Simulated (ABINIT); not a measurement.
**BP (P6_3mc): G0W0 in ABINIT against the screening cutoff in the self-energy**

Aim: move the screening cutoff in the self-energy of a G0W0 run on BP (P6_3mc) over a wide range.

Calculated with ABINIT 10.8.3; LDA and many-body steps on it, plane waves.

This is a report of a sequence of runs, with most program output left out.

### Step 1. Starting point

It takes space group P6_3mc (No. 186, hexagonal). Conventional cell: a = 3.188 Å, b = 3.188 Å, c = 5.290 Å, α = 90.00°, β = 90.00°, γ = 120.00°. B has 4 P at 1.96 to 1.98 Å nearest. P has 4 B at 1.96 to 1.98 Å nearest. Farther neighbours are not listed.

Coordinates:

```cif
data_structure
_symmetry_space_group_name_H-M 'P6_3mc'
_symmetry_Int_Tables_number 186
_cell_length_a 3.1883
_cell_length_b 3.1883
_cell_length_c 5.2901
_cell_angle_alpha 90.000
_cell_angle_beta 90.000
_cell_angle_gamma 120.000
_cell_volume 46.57
loop_
_atom_site_label
_atom_site_type_symbol
_atom_site_symmetry_multiplicity
_atom_site_Wyckoff_symbol
_atom_site_fract_x
_atom_site_fract_y
_atom_site_fract_z
_atom_site_occupancy
B1 B 2 b 0.66667 0.33333 0.50041 1
P1 P 2 b 0.66667 0.33333 0.87459 1
```

The cell and positions are those that the Materials Project relaxed with its own functionals (PBE, PBE+U or r2SCAN), kept fixed. This is not the form that BP usually takes at ambient conditions.

### Step 2. Screening, 3×3×2 mesh, 113 bands, screening to 176.9 eV

This step: ABINIT 10.8.3; RPA screening on LDA, plane waves, norm-conserving pseudopotentials.

The RPA dielectric matrix is built and inverted for each q.

File run.abi:

```
acell 3*1.0 Angstrom
rprim 
  3.188315636131 0.000000000018 0.000000000000
  -1.594157818081 2.761162336164 0.000000000000
  0.000000000000 0.000000000000 5.290073530000
ntypat 2
znucl 5 15
natom 4
typat 1 1 2 2
xred 
  0.666666666667 0.333333333333 0.500407340000
  0.333333333333 0.666666666667 0.000407340000
  0.666666666667 0.333333333333 0.874592660000
  0.333333333333 0.666666666667 0.374592660000
pp_dirpath "pseudos"
pseudos "B.upf, P.upf"
ecut 34
ngkpt 3 3 2
nshiftk 1
shiftk 0 0 0
kptopt 1
chksymbreak 0
istwfk *1
occopt 1
irdwfk 1
optdriver 3
nband 113
ecuteps 6.5
inclvkb 2
awtr 1
symchi 1
indata_prefix "in"
outdata_prefix "out"
tmpdata_prefix "tmp"
```

Command:

```sh
$ OMP_NUM_THREADS=1 mpirun -n 4 abinit run.abi > log
```

Run time: 7.4 s. Hardware: 4 MPI ranks of Arm Neoverse V2, shared host; peak memory 0.51 GiB.

This step gave:

| Item | Value |
| --- | --- |
| ε∞ with local fields, on this mesh, along the program's q direction | 12.94 |
| the same without local fields | 14.29 |
| plasma frequency | 21.77 eV |
| plane waves in the screening matrix | 245 |

Local fields lower ε∞ by 9 %. On a Γ-centred mesh this coarse the value itself is usually too large, while a short band sum pulls it down.

### Step 3. 0.7 Ha

This step: G0W0 on LDA, plane waves, norm-conserving pseudopotentials.

Edit run.abi of step 2 so:

```diff
@@ -25,8 +25,17 @@
 irdwfk 1
-optdriver 3
+optdriver 4
 nband 113
-ecuteps 6.5
-inclvkb 2
-awtr 1
-symchi 1
+gwcalctyp 0
+ecutsigx 34
+symsigma 1
+nkptgw 2
+kptgw 
+  0.0000000000 0.0000000000 0.0000000000
+  0.3333333333 0.3333333333 0.0000000000
+bdgw 
+  7 10
+  6 11
+ecuteps 0.7
+irdscr 1
+ppmodel 1
 indata_prefix "in"
```

Wall time 2.3 s (4 MPI ranks); peak memory 0.09 GiB.

This step gave:

```yaml
g0w0_gap_on_the_points_computed: 1.796 eV
starting_gap_on_the_mesh: 0.9250 eV
k_of_the_valence_top: 0, 0, 0
k_of_the_conduction_bottom: 0.3333, 0.3333, 0
z_at_the_valence_top: 0.853
z_at_the_conduction_bottom: 0.856
least_direct_g0w0_gap_on_the_computed_points: 3.815 eV
```

### Step 4. 1.3 Ha

Edit run.abi of step 3 so:

```diff
@@ -37,3 +37,3 @@
   6 11
-ecuteps 0.7
+ecuteps 1.3
 irdscr 1
```

The job ended after 2.3 s (4 MPI ranks; peak memory 0.09 GiB).

This step gave:

```
G0W0 gap on the points computed              : 1.359 eV
starting gap on the mesh                     : 0.9250 eV
k of the valence top                         : 0, 0, 0
k of the conduction bottom                   : 0.3333, 0.3333, 0
Z at the valence top                         : 0.812
Z at the conduction bottom                   : 0.823
least direct G0W0 gap on the computed points : 3.454 eV
```

### Step 5. 2.3 Ha

The self-energy is evaluated for the states that the input lists, and the levels follow from it, in one-shot runs by the linearised quasiparticle equation.

Edit run.abi of step 4 so:

```diff
@@ -37,3 +37,3 @@
   6 11
-ecuteps 1.3
+ecuteps 2.3
 irdscr 1
```

Wall time 2.6 s (4 MPI ranks); peak memory 0.1 GiB.

Numbers from this step:

```yaml
g0w0_gap_on_the_points_computed: 1.418 eV
starting_gap_on_the_mesh: 0.9250 eV
k_of_the_valence_top: 0, 0, 0
k_of_the_conduction_bottom: 0.3333, 0.3333, 0
least_direct_g0w0_gap_on_the_computed_points: 3.388 eV
```

The gap on the mesh goes from 0.92 eV to 1.42 eV, a correction of +0.49 eV.

### Step 6. 3.2 Ha

Edit run.abi of step 5 so:

```diff
@@ -37,3 +37,3 @@
   6 11
-ecuteps 2.3
+ecuteps 3.2
 irdscr 1
```

Wall time 3.2 s (4 MPI ranks); peak memory 0.43 GiB.

This step gave:

```yaml
g0w0_gap_on_the_points_computed: 1.620 eV
starting_gap_on_the_mesh: 0.9250 eV
k_of_the_valence_top: 0, 0, 0
k_of_the_conduction_bottom: 0.3333, 0.3333, 0
least_direct_g0w0_gap_on_the_computed_points: 3.518 eV
```

Against the run before, the gap moves by +0.202 eV.

### Step 7. 4.9 Ha

Edit run.abi of step 6 so:

```diff
@@ -37,3 +37,3 @@
   6 11
-ecuteps 3.2
+ecuteps 4.9
 irdscr 1
```

Run time: 4.2 s. Hardware: 4 MPI ranks; peak memory 0.48 GiB.

Numbers from this step:

```
G0W0 gap on the points computed              : 1.690 eV
starting gap on the mesh                     : 0.9250 eV
k of the valence top                         : 0, 0, 0
k of the conduction bottom                   : 0.3333, 0.3333, 0
least direct G0W0 gap on the computed points : 3.554 eV
```

Against the run before, the gap moves by +0.070 eV.

### Step 8. 6.5 Ha

Edit run.abi of step 7 so:

```diff
@@ -37,3 +37,3 @@
   6 11
-ecuteps 4.9
+ecuteps 6.5
 irdscr 1
```

Wall time 7.4 s (4 MPI ranks); peak memory 0.56 GiB; 29 s of CPU time.

This step gave:

* G0W0 gap on the points computed: 1.731 eV
* starting gap on the mesh: 0.9250 eV
* k of the valence top: 0, 0, 0
* k of the conduction bottom: 0.3333, 0.3333, 0
* least direct G0W0 gap on the computed points: 3.588 eV

Against the run before, the gap moves by +0.041 eV.

### Step 9. The runs together

Times are wall times on 4 MPI ranks of Arm Neoverse V2, shared host. The host was busy with other work, so they are no guide to cost. A run's time includes the screening step that it read.

| run | mesh | bands | screening cutoff (eV) | DFT gap (eV) | gap on the mesh (eV) | direct (eV) | ε∞ used | time |
| --- | --- | --- | --- | --- | --- | --- | --- | --- |
| 0.7 Ha | 3×3×2 | 113 | 19 | 0.925 | 1.796 | 3.815 | 12.94 | 9.7 s |
| 1.3 Ha | 3×3×2 | 113 | 35.4 | 0.925 | 1.359 | 3.454 | 12.94 | 9.7 s |
| 2.3 Ha | 3×3×2 | 113 | 62.6 | 0.925 | 1.418 | 3.388 | 12.94 | 10 s |
| 3.2 Ha | 3×3×2 | 113 | 87.1 | 0.925 | 1.620 | 3.518 | 12.94 | 11 s |
| 4.9 Ha | 3×3×2 | 113 | 133.3 | 0.925 | 1.690 | 3.554 | 12.94 | 12 s |
| 6.5 Ha | 3×3×2 | 113 | 176.9 | 0.925 | 1.731 | 3.588 | 12.94 | 15 s |

### Step 10. Results

- 0.7 Ha: 1.796 eV
- 1.3 Ha: 1.359 eV
- 2.3 Ha: 1.418 eV
- 3.2 Ha: 1.620 eV
- 4.9 Ha: 1.690 eV
- 6.5 Ha: 1.731 eV
- known limits: not at the basis limit; coarse k mesh

**Reading.** The setting moved: screening cutoff in the self-energy. From 0.7 Ha to 6.5 Ha the gap moves by −0.06 eV, not steadily: it passes through 1.36 eV. The last step still moves it by +0.041 eV. Bands and screening cutoff are coupled, so a series along one setting does not show full convergence. Bands and cutoff are finite, so the gap is not at the basis limit. The miss can reach some tenths of an eV and take either sign; the mesh is an error of its own. In the G0W0 runs levels were corrected at 2 k points alone, so a gap called «on the mesh» is the least over those, and an edge elsewhere would be missed. The 3×3×2 mesh is coarse for this cell, which bears on the long-range parts of exchange and screening.

[Paths, hosts, dates, memory and timing lines, banners, echoed tables and standing remarks are left out of the program output.]

[Logs are printed without paths, hosts, clocks, repeated set-up lines and the standing remarks that a program may print on its own settings, such as how far it seeks lower states.]

[Runs of the session that timed out or met a known fault of the program may be left out.]

[Hosts, paths, dates, database ids (printed as entryN), source tags and the programs' standing remarks are cut or masked in the printed files.]

[G0W0 gaps are taken among the corrected bands and points alone; a level outside them can change the order at an edge.]

[Where the unnamed code stands beside ABINIT at settings called matched, ABINIT's density can come from a denser mesh and the files from another edition; pairs whose starting gaps differed by over 0.03 eV were left out, so agreement reads better than it is.]
